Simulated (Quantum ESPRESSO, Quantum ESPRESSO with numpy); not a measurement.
# GaN: pressure against V/V0, fitted and tested on a withheld row

System: GaN, 1 Ga and 1 N in the cell, space group Fm-3m. Cell as run: a = 2.958, b = 2.958, c = 2.958 Å, angles 60.0, 60.0, 60.0°, 2 atoms. From the study “GaN: band edges against volume”.

Method: DFT LDA, scalar-relativistic, plane waves, GBRV ultrasoft pseudopotentials (Quantum ESPRESSO 7.5). Settings shared by all rows: cutoff 45 Ry, 12×12×12 k-mesh, Gaussian occupations. A parabola through the 5 volumes nearest rest with the conduction minimum at X gives dE_g/dlnV = -6.44 eV at V/V0 = 1, and the pressures give a bulk modulus of 252 GPa there, so the gap moves by 26 meV/GPa. Semilocal functionals usually give gaps that are too small, and light masses that are too light along with them. Spin–orbit coupling is left out, which can shift and split bands of the heavier elements.

Symmetry fixes shape and sites; hole masses are thermal values and scatter by a few per cent.

Computed values, one withheld:

```
V/V0  pressure (GPa)
0.88           42.65
0.91               ?
0.94           17.67
0.96           11.03
0.98            5.07
   1           -0.25
1.02           -4.96
1.04           -9.21
1.06          -12.98
```

Q: What pressure should the row at V/V0 = 0.91 hold? Fit a suitable law to the other rows.

**Law.** The bulk modulus is B = −dP/d ln V, and it changes with volume, so the pressure is fitted as a parabola in u = ln(V/0.98). In symbols, P = c0 + c1 u + c2 u², with pressure in GPa.

**Fit.** Least squares on 8 rows gives c0 = 5.05, c1 = -279.101 and c2 = 647.896.

| V/V0 | u | computed | fit | computed − fit |
| --- | --- | --- | --- | --- |
| 0.88 | -0.10763 | 42.65 | 42.595 | 0.055 |
| 0.94 | -0.041673 | 17.67 | 17.806 | -0.136 |
| 0.96 | -0.020619 | 11.03 | 11.080 | -0.050 |
| 0.98 | 0 | 5.07 | 5.050 | 0.020 |
| 1 | 0.020203 | -0.25 | -0.324 | 0.074 |
| 1.02 | 0.040005 | -4.96 | -5.079 | 0.119 |
| 1.04 | 0.059423 | -9.21 | -9.247 | 0.037 |
| 1.06 | 0.078472 | -12.98 | -12.862 | -0.118 |

At V = 0.98, where u = 0, the slope gives B = −dP/d ln V = 279 GPa. The fit crosses zero pressure at u = 0.0189, V = 0.9987.

**Prediction.** At V/V0 = 0.91, u = -0.074108, so the law predicts 29.292 GPa. The computed value is 29.13 GPa, 0.162 below the prediction (0.6 % of it). The row lies between fitted rows, so this is an interpolation. The miss is 1.9 times the rms residual of the fit, 0.086.

Measured cost of this study's runs, whether or not they are used above (Quantum ESPRESSO's pw.x, LDA, GaN, 2 atoms, cutoff 45 Ry), all on 4 MPI ranks of Arm Neoverse V2, shared host:

| run | k-mesh | dense mesh | runs | wall time |
| --- | --- | --- | --- | --- |
| SCF | 8×8×8 | – | 1 | 2.1 s |
| cell relaxation | 12×12×12 | – | 1 | 15 s |
| SCF | 12×12×12 | – | 10 | 3.3 to 3.9 s each |
| states at fixed density | 16×16×16 | 16×16×16 | 9 | 4.9 to 5.4 s each |
| bands at fixed density | – | – | 30 | 1.4 to 3.9 s each |

Each time is that of one step. Some steps read the files of earlier runs, which need not all be listed here.

[Launcher and loader lines and one remark on files are left out of these logs.]

[Logs are printed without paths, hosts, clocks, repeated set-up lines and the standing remarks that a program may print on its own settings, such as how far it seeks lower states.]

[Hosts, paths, dates, database ids (printed as entryN), source tags and the programs' standing remarks are cut or masked in the printed files.]
